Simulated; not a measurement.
**S_i (6-fold void) in MgS (F-43m), charge +1**

Aim: the structure, spin and electronic states of S_i (6-fold void) in MgS (F-43m) with charge +1. The model is a cell of 54 host atoms with 1 S put in.

Main program and level: unnamed code; plane-wave PAW DFT, r2SCAN; relaxation and single points of a defect supercell at fixed charge in a uniform background.

Most raw output is cut from this account.

### 1. Set-up

The cell holds 55 atoms: 27 Mg and 28 S. Cell: a = 12.014 Å, b = 12.014 Å, c = 12.014 Å, α = 60.0°, β = 60.0°, γ = 60.0°. It derives from MgS (space group F-43m). Nearest the centre at fractional (0.708, 0.208, 0.208): S55 at 0.00 Å, S38 at 2.35 Å, Mg39 at 2.35 Å, Mg43 at 2.35 Å, S44 at 2.35 Å, S40 at 2.35 Å, Mg45 at 2.35 Å, S26 at 3.68 Å. The cell carries charge +1.

Coordinates:

```xyz
55
Lattice="0.0000 8.4952 8.4952 8.4952 0.0000 8.4952 8.4952 8.4952 0.0000" Properties=species:S:1:pos:R:3 pbc="T T T"
Mg    0.0000    0.0000    0.0000
S     1.4159    1.4159    1.4159
Mg    2.8317    2.8317    0.0000
S     4.2476    4.2476    1.4159
Mg    5.6634    5.6634    0.0000
S     7.0793    7.0793    1.4159
Mg    2.8317    0.0000    2.8317
S     4.2476    1.4159    4.2476
Mg    5.6634    2.8317    2.8317
S     7.0793    4.2476    4.2476
Mg    8.4952    5.6634    2.8317
S     9.9110    7.0793    4.2476
Mg    5.6634    0.0000    5.6634
S     7.0793    1.4159    7.0793
Mg    8.4952    2.8317    5.6634
S     9.9110    4.2476    7.0793
Mg   11.3269    5.6634    5.6634
S    12.7427    7.0793    7.0793
Mg    0.0000    2.8317    2.8317
S     1.4159    4.2476    4.2476
Mg    2.8317    5.6634    2.8317
S     4.2476    7.0793    4.2476
Mg    5.6634    8.4952    2.8317
S     7.0793    9.9110    4.2476
Mg    2.8317    2.8317    5.6634
S     4.2476    4.2476    7.0793
Mg    5.6634    5.6634    5.6634
S     7.0793    7.0793    7.0793
Mg    8.4952    8.4952    5.6634
S     9.9110    9.9110    7.0793
Mg    5.6634    2.8317    8.4952
S     7.0793    4.2476    9.9110
Mg    8.4952    5.6634    8.4952
S     9.9110    7.0793    9.9110
Mg   11.3269    8.4952    8.4952
S    12.7427    9.9110    9.9110
Mg    0.0000    5.6634    5.6634
S     1.4159    7.0793    7.0793
Mg    2.8317    8.4952    5.6634
S     4.2476    9.9110    7.0793
Mg    5.6634   11.3269    5.6634
S     7.0793   12.7427    7.0793
Mg    2.8317    5.6634    8.4952
S     4.2476    7.0793    9.9110
Mg    5.6634    8.4952    8.4952
S     7.0793    9.9110    9.9110
Mg    8.4952   11.3269    8.4952
S     9.9110   12.7427    9.9110
Mg    5.6634    5.6634   11.3269
S     7.0793    7.0793   12.7427
Mg    8.4952    8.4952   11.3269
S     9.9110    9.9110   12.7427
Mg   11.3269   11.3269   11.3269
S    12.7427   12.7427   12.7427
S     3.5396    7.7872    7.7872
```

Known beforehand: the electronic dielectric constant, 4.14, and the static one, 6.73, computed on the host (DFPT, PBEsol, on the r2SCAN cell), and a cell off the functional's own equilibrium shifts the ionic part.

The cell's shortest repeat is 12.0 Å.

Spin is on, and the cell's moment is fixed at 1 μB.

### 2. Relaxing the atoms, r2SCAN

Random displacements of about 0.05 Å break the site symmetry at the start, so that the relaxation can reach a distorted minimum if there is one. Forces are taken at one point at (¼, ¼, ¼). The cell holds 1 electron fewer than the neutral one, with a uniform background that keeps it neutral on the whole. The electron count is odd, so at least one spin is unpaired; this run locks the moment at 1 μB.

Contents of qp1_M1.relax/input.yaml:

```yaml
crystal:
  lattice:
    - [0.0, 2.83172021, 2.83172021]
    - [2.83172021, 0.0, 2.83172021]
    - [2.83172021, 2.83172021, 0.0]
  atoms:
    - { symbol: Mg, position: [0.0, 0.0, 0.0] }
    - { symbol: S, position: [0.25, 0.25, 0.25] }
  supercell: [3, 3, 3]
  defects:
    - { interstitial: { symbol: S, position: [0.708333, 0.208333, 0.208333] } }
total_charge: 1
basis:
  ecutwfc: 500
  xc_grid: 2
hamiltonian:
  xc: r2scan
  pseudopotentials: { kind: paw, paw: { folder: soft_1 } }
kpoints:
  mp_grid: { grid: [1, 1, 1], shift: [0.25, 0.25, 0.25] }
magnetization:
  spin_polarized: true
  initial_magnetization: 1
  spin_locking: { lock_magnetization: hard }
scf:
  occupations: { method: fixed }
  max_iter: 60
output:
  forces: true
  charged_corrections: { epsilon: 4.14, static_epsilon: 6.73 }
relax:
  f_tol: 0.02
  max_steps: 80
  random_displacement: { amplitude: 0.05, seed: 431 }
checkpoint:
  write: "../qp1_M1.relax.run"
  compress: false
  write_wavefunctions: true
  write_every: 100000
```

On the command line:

```
$ dft run input.yaml --threads 4 --pin off --max-ram 15073MiB --backend cpu --events-out ev --progress --plain --runs-dir out
```

Run time: 18 min. Hardware: 4 threads of Arm Neoverse V1, shared host; peak memory 5 GiB.

The steps of the relaxation:

```
step  energy less that of the first step (eV)  largest force component (eV/Å)
   1                                   0.0000                          2.6555
   2                                  -1.8809                          2.0251
   3                                  -2.4642                          1.4312
   4                                  -2.7718                          0.8317
   5                                  -3.0231                          0.6001
   6                                  -3.2831                          0.3339
   7                                  -3.4214                          0.2677
   8                                  -3.5067                          0.1735
   9                                  -3.5443                          0.4383
  10                                  -3.5626                          0.0637
  11                                  -3.5519                          0.1307
  12                                  -3.5678                          0.0317
  13                                  -3.5676                          0.0259
  14                                  -3.5682                          0.0094
```

Relaxation steps 11, 13 were tried and not accepted.

The atoms that moved most (Å, from the sites as typed, ahead of the random displacement, the mean shift of all atoms taken out):

```
atom      dx      dy      dz  length
 S55   0.386   1.356   0.038   1.411
 S40  -0.325   0.673  -0.701   1.025
Mg45   0.303  -0.353   0.247   0.527
Mg41   0.297   0.189  -0.284   0.453
Mg39  -0.118  -0.175  -0.132   0.249
 Mg3  -0.179   0.017   0.064   0.191
 S44  -0.024  -0.082   0.096   0.128
 S28   0.063  -0.093  -0.034   0.117
```

The largest force component ends at 0.0094 eV/Å, within the tolerance of 0.02 eV/Å. The energy fell by 3.57 eV, counted from the randomly displaced start.

Neighbours of S55 at the end:

```
atom  distance (Å)
 S40         2.042
Mg45         2.451
 Mg3         2.646
Mg39         2.722
 S44         3.074
 S38         3.344
  S2         3.443
 Mg7         3.772
Mg43         3.777
```

Among the atoms that came to bonding distance: S40–S55 2.04 Å (from 2.35).

### 3. Single point

Defect states can disperse in a cell of this size, so the energy is taken again at a 2×2×2 shifted mesh, on the relaxed structure. This run also reports how far each state near the gap is spread, and the spin density at the nuclei.

The sampling is now a 2×2×2 shifted mesh.

Contents of qp1_M1.point/input.yaml:

```yaml
crystal:
  checkpoint: "../qp1_M1.relax.run"
  host: checkpoint
total_charge: 1
basis:
  ecutwfc: 500
  xc_grid: 2
hamiltonian:
  xc: r2scan
  pseudopotentials: { kind: paw, paw: { folder: soft_1 } }
kpoints:
  mp_grid: { grid: [2, 2, 2], shift: [0.5, 0.5, 0.5] }
magnetization:
  spin_polarized: true
  initial_magnetization: 1
  spin_locking: { lock_magnetization: hard }
scf:
  occupations: { method: fermi_dirac, width: 0.01 }
  max_iter: 60
output:
  forces: true
  eigenvalues: true
  charged_corrections:
    epsilon: 4.14
    static_epsilon: 6.73
    defect_position: [0.708333, 0.208333, 0.208333]
  eigenstates: { localisation: true }
  populations: true
  efg: {}
checkpoint:
  read: "../qp1_M1.relax.run"
  write: "../qp1_M1.point.run"
  compress: false
  write_wavefunctions: false
  write_every: 100000
```

It took 7.7 min on 4 threads; peak memory 8.4 GiB; 30 min of CPU time.

Under r2SCAN at a 2×2×2 shifted mesh the largest force component on this structure is 0.19 eV/Å, so it isn't at rest in these settings.

From eigenstates.tsv, first k-point; energies on the run's zero. The participation number counts the atoms that a state is spread over, of 55; bands count from 0.

```
spin  band  energy (eV)  occupation  participation  largest share on  share
down   212        2.739        1.00           27.9               S14   0.08
down   213        2.800        1.00           30.2               S12   0.06
down   214        2.814        1.00           32.7               S50   0.06
down   215        2.959        1.00           30.3               S48   0.06
down   216        2.962        1.00           27.1                S6   0.06
down   217        3.254        1.00            5.4               S55   0.29
down   218        3.716        0.00            4.7               S55   0.32
down   219        7.408        0.00           49.7              Mg45   0.04
down   220        7.744        0.00            3.9               S40   0.35
down   221        7.811        0.00           46.6              Mg45   0.04
down   222        7.896        0.00           35.4              Mg45   0.06
  up   213        2.788        1.00           29.8               S12   0.06
  up   214        2.806        1.00           31.8               S50   0.06
  up   215        2.953        1.00           30.2               S48   0.06
  up   216        2.954        1.00           29.0               S10   0.06
  up   217        2.968        1.00           11.6               S55   0.18
  up   218        3.144        1.00            7.0               S55   0.25
  up   219        7.399        0.00           49.9              Mg45   0.04
  up   220        7.546        0.00            3.4               S40   0.38
  up   221        7.798        0.00           45.9              Mg45   0.04
  up   222        7.884        0.00           34.9              Mg49   0.06
  up   223        7.924        0.00           49.1              Mg21   0.03
```

Under r2SCAN at the first k-point of a 2×2×2 shifted mesh, the highest filled state is spin down, spread over 5 of 55 atoms, and the lowest empty one, 0.46 eV above it, is spin down, spread over 5 of 55 atoms.

Löwdin populations of the atoms near the centre, and their excess over far atoms of the same element, which can also hold differences between inequivalent host sites (the log counts sites from 0):

```
atom  distance from the centre (Å)  electrons  excess
 S55                          1.41      6.415  -0.892
 S38                          2.35      7.248  -0.060
Mg43                          2.41      8.560  -0.002
 S44                          2.45      7.276  -0.031
Mg39                          2.47      8.548  -0.014
Mg45                          2.63      8.558  -0.004
 S40                          3.16      6.426  -0.882
 S26                          3.70      7.314   0.006
```

The largest moments in the atoms' spheres: S55 0.19, S40 0.18, S38 0.07, S52 0.06, S46 0.02, S42 0.02 μB.

Contact couplings A = (2/3) μ0 ge μB gN μN ρs / (2S h), for each element's most abundant magnetic isotope:

```
atom  isotope  distance from the centre (Å)  contact spin density (e/Å³)  A (MHz)
 S55      33S                          1.41                        0.511     26.0
 S40      33S                          3.16                        0.483     24.6
 S38      33S                          2.35                        0.320     16.3
 S52      33S                          4.65                        0.306     15.6
 S46      33S                          4.67                       0.0933      4.7
 S42      33S                          6.11                       0.0883      4.5
Mg39     25Mg                          2.47                      -0.0970      3.9
Mg37     25Mg                          4.62                       0.0471     -1.9
Mg51     25Mg                          6.09                       0.0451     -1.8
 Mg3     25Mg                          3.75                      -0.0180      0.7
```

### 4. A twin run

The first relaxation is repeated from another random start, with a change in its input.

Contents of qp1_M1.try0/input.yaml:

```yaml
crystal:
  lattice:
    - [0.0, 8.49516063, 8.49516063]
    - [8.49516063, 0.0, 8.49516063]
    - [8.49516063, 8.49516063, 0.0]
  atoms:
    - { symbol: Mg, position: [0.0, 0.0, 0.0] }
    - { symbol: S, position: [0.08333333, 0.08333333, 0.08333333] }
[... 19 atom lines left out ...]
    - { symbol: S, position: [0.41666667, 0.08333333, 0.41666667] }
[... 3 atom lines left out ...]
    - { symbol: S, position: [0.41666667, 0.41666667, 0.08333333] }
    - { symbol: Mg, position: [0.33333333, 0.33333333, 0.33333333] }
    - { symbol: S, position: [0.41666667, 0.41666667, 0.41666667] }
[... 9 atom lines left out ...]
    - { symbol: S, position: [0.75, 0.08333333, 0.08333333] }
    - { symbol: Mg, position: [0.66666667, 0.0, 0.33333333] }
    - { symbol: S, position: [0.75, 0.08333333, 0.41666667] }
[... 2 atom lines left out ...]
    - { symbol: Mg, position: [0.66666667, 0.33333333, 0.0] }
    - { symbol: S, position: [0.75, 0.41666667, 0.08333333] }
    - { symbol: Mg, position: [0.66666667, 0.33333333, 0.33333333] }
[... 9 atom lines left out ...]
    - { symbol: S, position: [0.708333, 0.208333, 0.208333] }
  host:
    repeats: [3, 3, 3]
    atoms:
      - { symbol: Mg, position: [0.0, 0.0, 0.0] }
      - { symbol: S, position: [0.25, 0.25, 0.25] }
total_charge: 1
basis:
  ecutwfc: 500
  xc_grid: 2
hamiltonian:
  xc: r2scan
  pseudopotentials: { kind: paw, paw: { folder: soft_1 } }
kpoints:
  mp_grid: { grid: [1, 1, 1], shift: [0.25, 0.25, 0.25] }
magnetization:
  spin_polarized: true
  initial_magnetization: 1
  spin_locking: { lock_magnetization: hard }
scf:
  occupations: { method: fixed }
  max_iter: 60
output:
  forces: true
  charged_corrections:
    epsilon: 4.14
    static_epsilon: 6.73
    defect_position: [0.708333, 0.208333, 0.208333]
relax:
  f_tol: 0.02
  max_steps: 40
  random_displacement: { amplitude: 0.05, seed: 528 }
  constraints:
    - { sites: [3, 4, 5, 7, 8, 9, 10, 11, 12, 13, 14, 15, 16, 17, 18, 19, 20, 22, 23, 24, 28, 29, 30, 31, 32, 33, 34, 35, 36, 40, 41, 45, 46, 47, 48, 49, 50, 51, 52, 53], fix: xyz }
```

It took 25 min on 4 threads; peak memory 4.5 GiB; 1.6 h of CPU time.

The run converged with other settings, drawn as a test and not checked for convergence; the results below rest on the first set.

What was changed: neighbours alone relax (within 4.5 A).

Its energy stands 0.185 eV above that of the sound run.

From the caveats of place-levels on the r2SCAN run of this state at a 2×2×2 shifted mesh, each cut to its opening words:

- charge +1 (1 μB): the width of its charge, or of the change of it in a vertical transition, is not read, and a band state would take no correction: the longest wave of the two [...]
- charge +1 (1 μB): the far atoms show a dipole or second moment of the defect's charge, for which the correction takes or leaves out 0.069 eV: further moments aren't read, and [...]
- charge +1 (1 μB): its displacements don't fall off away from the defect: farther atoms stand 0.033 Å off the host's places
- charge +1 (1 μB): flagged: stability check not made

### 5. Outcome

| Quantity | Value |
| --- | --- |
| charge | +1 |
| total moment | 1.00 μB, locked in the input |
| energy gained in the first finished relaxation of this state as set up | 3.57 eV, from the start as set up |
| largest displacement from the places given at the start | 1.41 Å |
| neighbours of S55 | S 2.04, Mg 2.45, Mg 2.65, Mg 2.72, S 3.07, S 3.34 Å |
| correction by place-levels, image charge and alignment (r2SCAN) | 0.44 eV |
| highest filled state at the first k-point | spin down, spread over 5 of 55 atoms |
| lowest empty state at the first k-point | 0.46 eV above it, spin down, spread over 5 of 55 atoms |

At charge +1 the cell relaxes by 3.57 eV from its start (a figure that depends in part on that start) in its first finished relaxation; after the last one (r2SCAN) atoms stand up to 1.41 Å from the places given at the start; at the first k-point the highest filled state is spread over 5 of 55 atoms and the lowest empty one lies 0.46 eV above it. place-levels (r2SCAN) holds charge +1 at 1 μB, and puts (+1/0) at 0.42 eV above the valence top, with a gap of 4.14 eV. The energy fell by 3.568 eV from the randomly displaced start; against the sites as typed, S55 ends farthest off, by 1.41 Å, once the mean shift is taken out. S55 ends 1.41 Å from where it was put, so the defect's name tells the start alone. What this leaves open: r2SCAN makes the gap too small and tends to spread out bound carriers; force components of up to 0.19 eV/Å remain in a run at the final settings.

[Logs are printed without paths, hosts, clocks, repeated set-up lines and the standing remarks that a program may print on its own settings, such as how far it seeks lower states.]

[Hosts, paths, dates, database ids (printed as entryN), source tags and the programs' standing remarks are cut or masked in the printed files.]

[A defect's name tells the site on which it was built; relaxed atoms can leave that site.]

[For some hosts the program warned that the k-mesh of the response run may be too coarse for force constants and the static dielectric constant; such warnings are not shown here.]
